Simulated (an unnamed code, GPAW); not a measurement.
## Accuracy in the optics of WSO (model structure)

Aim: to see which settings the spectrum of WSO (model structure) depends on. The cell was made here by substitution or stacking, whether or not such a phase is known. The cell is first relaxed with the unnamed code.

Calculated with GPAW 26.7.0; DFT, PBE, plane-wave PAW (GPAW data sets), scalar-relativistic, RPA, optical limit.

## Step 1: The structure

The cell holds 3 atoms: 1 W, 1 S and 1 O. Its edges and angles: a = 2.880 Å, b = 2.880 Å, c = 29.460 Å, α = 90.0°, β = 90.0°, γ = 120.0°. The S of the upper face replaced by O in a single layer of WS2. Vacuum lies along c. The height across the vacuum is the one that the program set for its solve, not the one typed.

## Step 2: Relaxation

The structure was built or cut out here, so it is relaxed before any spectrum is computed.

This step: DFT, PBE, plane-wave PAW, default files, scalar-relativistic, relaxation (unnamed code).

Input file input.yaml:

```yaml
crystal:
  lattice:
    - [2.8799516066, 2.9e-09, 0.0]
    - [-1.4399758058, 2.4941112515, 0.0]
    - [0.0, 0.0, 19.125]
  atoms:
    - { symbol: W, position: [0.0, 0.0, 0.5] }
    - { symbol: S, position: [0.3333333333, 0.6666666667, 0.42600938] }
    - { symbol: O, position: [0.3333333333, 0.6666666667, 0.57399062] }
  periodic: [true, true, false]
kpoints:
  mp_grid: { grid: [9, 9, 1] }
scf:
  occupations: { method: fermi_dirac, width: 0.05 }
hamiltonian:
  xc: pbe
output:
  forces: true
  stress: true
relax:
  f_tol: 0.02
  max_steps: 50
  cell: {}
```

Launch:

```bash
$ dft run input.yaml --threads 1 --pin off --max-ram 4096MiB --backend cpu --events-out ev --progress --plain --runs-dir out
```

Numbers of over 12 decimals in the logs are rounded to 6 here.

The log of the run:

```text
[...]
F+E_penalty+E_count = -11855.67721534 eV   max|allowed force component| = 6.500e-4 eV/Å   (the final SCF, on the basis selected at the relaxed cell)
  cell:  # Å, volume = 230.4102 Å³
    - [3.005157, 3.0191641659438577e-9, 0]
    - [-1.502578, 2.602542, 0]
    - [0, 0, 29.46028243]
  atoms:
    - { symbol: W, position: [2.668080997156827e-17, 5.1352432735995534e-17, 0.329897] }
    - { symbol: S, position: [0.333333, 0.666667, 0.274403] }
    - { symbol: O, position: [0.333333, 0.666667, 0.369468] }
[key lines of the parts left out:]
SCF converged after 7 iterations
Free energy (F): -11855.677215 eV
Fermi energy:    -4.855308 eV
P = ½ c Tr σ = 0.0175 N/m
```

Wall time 41 s (1 thread of Arm Neoverse V1, shared host); peak memory 0.38 GiB.

With the open boundary the program solves in a cell lengthened to 29.5 Å along the normal; volumes below are of that cell.

Step by step:

```
step  energy less that of the first step (eV)  largest force component (eV/Å)  volume (Å³)
   1                                   0.0000                         11.2222       211.61
   2                                  -1.4683                          1.6132       232.78
   3                                  -1.5335                          0.1429       229.39
   4                                  -1.5338                          0.0105       230.18
   5                                  -1.5339                          0.0064       230.00
  6*                                  -1.5456                          0.0072       230.00
   7                                  -1.5455                          0.0006       230.41
  8*                                  -1.5457                          0.0006       230.41
```

Relaxation steps marked * repeat the geometry before them on a plane-wave basis chosen anew for their cell, so energy and pressure can jump there.

The run keeps the 6 symmetry operations that it works with, so distortions that break them were not tested.

```
cell as run  before  after  change
      a (Å)   2.880  3.005  +4.3 %
      b (Å)   2.880  3.005  +4.3 %
```

The atoms that moved most (Å, along periodic axes as changes of fractional coordinates times the final cell, across vacuum about the mean position):

```
atom     dx     dy      dz  length
  W1  0.000  0.000   0.156   0.156
  O3  0.000  0.000  -0.093   0.093
  S2  0.000  0.000  -0.063   0.063
```

The relaxed structure:

```xyz
3
Lattice="3.0052 0.0000 0.0000 -1.5026 2.6025 0.0000 0.0000 0.0000 29.4603" Properties=species:S:1:pos:R:3
W     0.0000    0.0000    9.7189
S     0.0000    1.7350    8.0840
O     0.0000    1.7350   10.8846
```

The relaxation ends with a largest force component of 6.5e-4 eV/Å.

## Step 3: Ground state

First the ground state: is it a metal or has it a gap?

This step: DFT, PBE, plane-wave PAW (GPAW data sets), scalar-relativistic, ground state (GPAW 26.7.0).

The cell differs from the one that the last finished run ended in (c 29.460 → 19.125 Å).

Input file gs.py:

```python
from ase import Atoms
from ase.dft.bandgap import bandgap
from gpaw import GPAW, PW, FermiDirac

atoms = Atoms(['W', 'S', 'O'],
              cell=[[3.005156519214, 0.000000003001, 0.000000000000],
                    [-1.502578262206, 2.602541886487, 0.000000000000],
                    [0.000000000000, 0.000000000000, 19.125000000000]],
              scaled_positions=[[0.000000000000, 0.000000000000, 0.512263274100],
                                [0.333333333333, 0.666666666667, 0.426780474600],
                                [0.333333333333, 0.666666666667, 0.573219525400]],
              pbc=[True, True, False])
atoms.calc = GPAW(mode=PW(500), xc='PBE', kpts={'size': (9, 9, 1), 'gamma': True},
                  occupations=FermiDirac(0.05), maxiter=150, txt='gs.txt')
print('energy (eV)', atoms.get_potential_energy())
print('Fermi level (eV)', atoms.calc.get_fermi_level())
print('valence electrons', atoms.calc.get_number_of_electrons())
print('gap (eV)', bandgap(atoms.calc, output=None)[0])
print('direct gap (eV)', bandgap(atoms.calc, direct=True, output=None)[0])
atoms.calc.write('gs.gpw')
```

Launch:

```bash
$ OMP_NUM_THREADS=1 python gs.py
```

The log of the run:

```text
__  _  _
 | _ |_)|_||  |
 |__||  | ||/\| - 26.7.0

Versions:
  Python: 3.12.14
  ASE:    3.29.0
  Numpy:  2.5.5
  Scipy:  1.18.1
  Libxc:  7.0.0

Input parameters:
  mode=PW(ecut=500.0),
  kpts=MonkhorstPack(size=(9, 9, 1), gamma=True),
  maxiter=150,
  occupations=Occupations(name='fermi-dirac', width=0.05, fixmagmom=False),
  xc=XC(name='PBE')

Diagonalizing LCAO Hamiltonian
Converting LCAO to pw mode

         O

[...]
|         18 |         3.354 |     0.000 |
|         19 |         4.268 |     0.000 |

Gap: 1.546 eV
Transition (v -> c):
  (s=0, k=0, n=12, [0.00, 0.00, 0.00]) -> (s=0, k=6, n=13, [0.33, 0.33, 0.00])
Direct/indirect transitions are different
Direct gap: 2.327 eV
Transition at: (s=0, k=0, n=12, [0.00, 0.00, 0.00])
vacuum-level: 4.185  # V

--- standard output ---
energy (eV) -24.306015
Fermi level (eV) -0.656967
valence electrons 26.0
gap (eV) 1.546276
direct gap (eV) 2.327261
[key lines of the parts left out:]
Converged in 15 steps
Free energy:     -24.306015
dipole moment: (-7.845454, -8.401592, -0.090423)  # |e|*Ang
```

Numbers from this step:

- energy: -24.31 eV
- Fermi energy: -0.6570 eV
- gap on the k-mesh: 1.546 eV
- direct gap on the mesh: 2.327 eV
- electrons: 26

There is a gap, 1.55 eV on this mesh (points off the mesh can give less), so no carriers' term is needed.

## Step 4: Bands for the response

The response needs many more empty bands than the density does.

This step: DFT, PBE, plane-wave PAW (GPAW data sets), scalar-relativistic, bands at fixed density (GPAW 26.7.0).

Input file nscf.py:

```python
from ase.dft.bandgap import bandgap
from gpaw import GPAW, FermiDirac

calc = GPAW('gs.gpw').fixed_density(kpts={'size': (24, 24, 1), 'gamma': True}, nbands=50, convergence={'bands': 44},
                                    occupations=FermiDirac(0.001), txt='nscf.txt')
print('gap (eV)', bandgap(calc, output=None)[0])
print('direct gap (eV)', bandgap(calc, direct=True, output=None)[0])
print('top band over the Fermi level (eV)', min(calc.get_eigenvalues(kpt=k)[43] for k in range(len(calc.get_ibz_k_points()))) - calc.get_fermi_level())
calc.write('full.gpw', mode='all')
```

Launch:

```bash
$ OMP_NUM_THREADS=1 python nscf.py
```

The log of the run:

```text
Diagonalizing LCAO Hamiltonian
Converting LCAO to pw mode
convergence criteria:
- Maximum integral of absolute [eigenst]ate change: 4e-08 eV^2 / valence electron
maximum number of iterations: 150

SCF iterations
|iter     |      energy | eigst |  dens |
|iter:   1||             | +3.40 |       |
|iter:   2||             | +1.97 |       |
|iter:   3||             | +0.95 |       |
[...]
|iter:  14||             | -6.45 |       |
|iter:  15||             | -6.99 |       |
|iter:  16||             | -7.47c|       |
SCF steps: 16
  __  _  _
 | _ |_)|_||  |
 |__||  | ||/\| - 26.7.0

Versions:
  Python: 3.12.14
  ASE:    3.29.0
  Numpy:  2.5.5
  Scipy:  1.18.1
  Libxc:  7.0.0

Input parameters:
  mode=PW(ecut=500.0),
  convergence={'bands': 44},
  gpts=array([ 16,  16, 100]),
  kpts=MonkhorstPack(size=(24, 24, 1), gamma=True),
  maxiter=150,
  nbands=50,
  occupations=Occupations(name='fermi-dirac', width=0.001, fixmagmom=False),
  parallel={},
  xc=XC(name='PBE')

--- standard output ---
gap (eV) 1.546276
direct gap (eV) 2.319972
top band over the Fermi level (eV) 18.045030
```

Read-outs, printed or worked out from the files:

| Item | Value |
| --- | --- |
| direct gap on the mesh | 2.320 eV |

## Step 5: Dielectric function, RPA

Local fields let the induced charge screen the field inside the cell, which as a rule lowers ε, most along directions where the density is uneven.

This step: DFT, PBE, plane-wave PAW (GPAW data sets), scalar-relativistic, RPA, optical limit (GPAW 26.7.0).

Input file df.py:

```python
from gpaw.response.df import DielectricFunction

df = DielectricFunction('full.gpw', frequencies={'type': 'nonlinear', 'domega0': 0.03, 'omega2': 8},
                        ecut=50,
                        eta=0.2,
                        nbands=44,
                        truncation='2D',
                        txt='df.txt')
for direction in ['x', 'z']:
    df.get_polarizability(xc='RPA', direction=direction, filename=f'df_{direction}.csv')
```

Launch:

```bash
$ OMP_NUM_THREADS=1 python df.py
```

The log of the run:

```text
Using integrator: PointIntegrator
NonLinearFrequencyDescriptor(from 0.000 to 101.651 eV, 542 points)
Nonperiodic BCs:  [False False  True]
Using integrator: PointIntegrator
NonLinearFrequencyDescriptor(from 0.000 to 101.651 eV, 542 points)
Nonperiodic BCs:  [False False  True]

Calculating chi0 body with:
    Ground state adapter containing:
    Number of spins: 1
    Number of kpoints: 576
    Number of irreducible kpoints: 61
    Number of completely occupied states: 13
    Number of partially occupied states: 13

    Linear response parametrization:
    q_c: [0.0, 0.0, 0.0]
[...]
Calculating chi0 optical extensions with:
    Ground state adapter containing:
    Number of spins: 1
    Number of kpoints: 576
    Number of irreducible kpoints: 61
    Number of completely occupied states: 13
    Number of partially occupied states: 13

    Linear response parametrization:
    Number of frequency points: 542
    Planewave cutoff: 50.0
    Number of bands: 44
    Number of planewaves: 125
    Broadening (eta): 0.2
Integrating chi0 head and wings.

Symmetries of q_c:
    Direct symmetries (Uq -> q): 6
    Indirect symmetries (TUq -> q): 6
In total 12 allowed symmetries.

61 groups of equivalent kpoints. 89.409722% reduction.

Integral kind: spectral function wings
```

Read-outs, printed or worked out from the files:

| Quantity | Value |
| --- | --- |
| static polarisability along x | 4.490 Å |
| strongest absorbance peak | 4.983 eV |
| peak absorbance | 17.42 % |

Values under the direct gap are tails of Lorentzian lines. Absorbance of the free sheet, E ∥ x against photon energy; read off at these points:

photon energy (eV), absorbance of the free sheet, E ∥ x (%) and a bar:
```
     0.00        0.0 
     0.50        0.0 
     1.00        0.1 
     1.50        0.3 
     2.00        1.0 ##
     2.50        5.1 #########
     3.00        8.8 ###############
     3.43       11.0 ###################
     3.50       10.8 ###################
     4.00       10.0 #################
     4.50       12.3 #####################
     5.00       17.4 ##############################
     5.50       13.4 #######################
     6.00       13.0 #######################
     6.50       11.2 ###################
     7.00        9.9 #################
     7.50       11.5 ####################
     8.00       11.4 ####################
     8.50       12.9 ######################
     9.00       11.4 ####################
     9.50        9.0 ################
    10.00        8.4 ##############
    10.50        9.1 ################
    11.00        7.8 #############
    11.50        8.2 ##############
    12.00        7.8 ##############
    12.50        8.0 ##############
    13.00        5.7 ##########
    13.50        5.4 #########
    14.00        6.0 ##########
    14.50        5.5 ##########
    15.00        5.2 #########
    15.50        5.4 #########
    16.00        5.6 ##########
    16.50        5.1 #########
    17.00        5.0 #########
    17.50        4.8 ########
```

## Step 6: Scissors of 1.5 eV

A scissors shift moves all empty bands up rigidly, as a cheap stand-in for the quasiparticle correction.

Edit df.py of step 5 so:

```diff
@@ -7,4 +7,5 @@
                         truncation='2D',
+                        eshift=1.5,
                         txt='df.txt')
-for direction in ['x', 'z']:
+for direction in ['x']:
     df.get_polarizability(xc='RPA', direction=direction, filename=f'df_{direction}.csv')
```

Launch:

```bash
$ OMP_NUM_THREADS=1 python df.py
```

The log of the run:

```text
Using integrator: PointIntegrator
NonLinearFrequencyDescriptor(from 0.000 to 101.651 eV, 542 points)
Nonperiodic BCs:  [False False  True]
Using integrator: PointIntegrator
NonLinearFrequencyDescriptor(from 0.000 to 101.651 eV, 542 points)
Nonperiodic BCs:  [False False  True]

Calculating chi0 body with:
    Ground state adapter containing:
    Number of spins: 1
    Number of kpoints: 576
    Number of irreducible kpoints: 61
    Number of completely occupied states: 13
    Number of partially occupied states: 13

    Linear response parametrization:
    q_c: [0.0, 0.0, 0.0]
[...]
Calculating chi0 optical extensions with:
    Ground state adapter containing:
    Number of spins: 1
    Number of kpoints: 576
    Number of irreducible kpoints: 61
    Number of completely occupied states: 13
    Number of partially occupied states: 13

    Linear response parametrization:
    Number of frequency points: 542
    Planewave cutoff: 50.0
    Number of bands: 44
    Number of planewaves: 125
    Broadening (eta): 0.2
Integrating chi0 head and wings.

Symmetries of q_c:
    Direct symmetries (Uq -> q): 6
    Indirect symmetries (TUq -> q): 6
In total 12 allowed symmetries.

61 groups of equivalent kpoints. 89.409722% reduction.

Integral kind: spectral function wings
```

This step gave:

```
static polarisability along x : 3.403 Å
strongest absorbance peak     : 6.479 eV
peak absorbance               : 21.48 %
```

The runs together. The absorbance of the free sheet by photon energy; read off at these points:

```
photon energy (eV)  base run (%)  scissors of 1.5 eV (%)
              0.00             0                       0
              0.50        0.0186                 0.00627
              1.00        0.0870                  0.0266
              1.50         0.270                  0.0666
              2.00         0.955                   0.140
              2.50          5.12                   0.280
              3.00          8.78                   0.600
              3.43          11.0                    1.43
              3.50          10.8                    1.72
              4.00          10.0                    7.99
              4.50          12.3                    12.7
              5.00          17.4                    14.8
              5.50          13.4                    13.4
              6.00          13.0                    15.8
              6.50          11.2                    21.4
              7.00          9.87                    16.5
              7.50          11.5                    15.8
              8.00          11.4                    13.4
              8.50          12.9                    11.8
              9.00          11.4                    13.5
              9.50          8.97                    13.2
             10.00          8.37                    14.9
             10.50          9.06                    13.1
             11.00          7.75                    10.3
             11.50          8.21                    9.53
             12.00          7.82                    10.2
             12.50          7.98                    8.74
             13.00          5.72                    9.22
             13.50          5.38                    8.74
             14.00          6.04                    8.83
             14.50          5.51                    6.38
             15.00          5.18                    5.98
             15.50          5.42                    6.68
             16.00          5.58                    6.08
             16.50          5.12                    5.70
             17.00          4.96                    5.94
             17.50          4.75                    6.11
```

The static polarisability goes from 4.49 to 3.40 Å and the strongest peak goes from 4.98 to 6.48 eV.

## Step 7: Tetrahedron sum

Tetrahedron integration interpolates energies linearly between mesh points.

Edit df.py of step 6 so:

```diff
@@ -7,3 +7,3 @@
                         truncation='2D',
-                        eshift=1.5,
+                        integrationmode='tetrahedron integration',
                         txt='df.txt')
```

Launch:

```bash
$ OMP_NUM_THREADS=1 python df.py
```

The log of the run:

```text
Using integrator: TetrahedronIntegrator
NonLinearFrequencyDescriptor(from 0.000 to 101.651 eV, 542 points)
Nonperiodic BCs:  [False False  True]
Using integrator: TetrahedronIntegrator
NonLinearFrequencyDescriptor(from 0.000 to 101.651 eV, 542 points)
Nonperiodic BCs:  [False False  True]

Calculating chi0 body with:
    Ground state adapter containing:
    Number of spins: 1
    Number of kpoints: 576
    Number of irreducible kpoints: 61
    Number of completely occupied states: 13
    Number of partially occupied states: 13

    Linear response parametrization:
[...]
61 groups of equivalent kpoints. 89.409722% reduction.

Calculating chi0 optical extensions with:
    Ground state adapter containing:
    Number of spins: 1
    Number of kpoints: 576
    Number of irreducible kpoints: 61
    Number of completely occupied states: 13
    Number of partially occupied states: 13

    Linear response parametrization:
    Number of frequency points: 542
    Planewave cutoff: 50.0
    Number of bands: 44
    Number of planewaves: 125
    Broadening (eta): 0.2
Integrating chi0 head and wings.

Symmetries of q_c:
    Direct symmetries (Uq -> q): 6
    Indirect symmetries (TUq -> q): 6
In total 12 allowed symmetries.

61 groups of equivalent kpoints. 89.409722% reduction.
```

Read-outs, printed or worked out from the files:

```
static polarisability along x : 4.413 Å
strongest absorbance peak     : 4.982 eV
peak absorbance               : 17.08 %
```

The tetrahedron sum gives smoother curves; where it departs from the point sum, at least one of the two isn't converged on this mesh.

The absorbance of the free sheet has structure finer than the step of the table below, so its rows give means over 1 eV, whole bins alone (the curve runs from 0 to 17.9 eV). Peaks (eV: height): base run 5.0: 17.4, 8.5: 12.9; tetrahedron sum 5.0: 17.1, 8.5: 12.9.

The runs together. The absorbance of the free sheet by photon energy; means over each step:

```
photon energy (eV)  base run (%)  tetrahedron sum (%)
                 1         0.105                0.100
                 2          1.57                 1.41
                 3          8.65                 8.60
                 4          10.9                 10.7
                 5          15.0                 14.8
                 6          12.6                 12.7
                 7          10.5                 10.4
                 8          11.9                 11.8
                 9          11.2                 11.2
                10          8.71                 8.75
                11          8.06                 7.95
                12          8.01                 7.92
                13          6.06                 6.01
                14          5.77                 5.66
                15          5.25                 5.23
                16          5.47                 5.47
                17          4.90                 4.92
```

The static polarisability goes from 4.49 to 4.41 Å and the strongest peak stays at 4.98 eV.

(Continued in part 2 of 2.)

[Machine, clock and banner lines and Python warnings are left out of the logs.]

[Logs are printed without paths, hosts, clocks, repeated set-up lines and the standing remarks that a program may print on its own settings, such as how far it seeks lower states.]

[Hosts, paths, dates, database ids (printed as entryN), source tags and the programs' standing remarks are cut or masked in the printed files.]
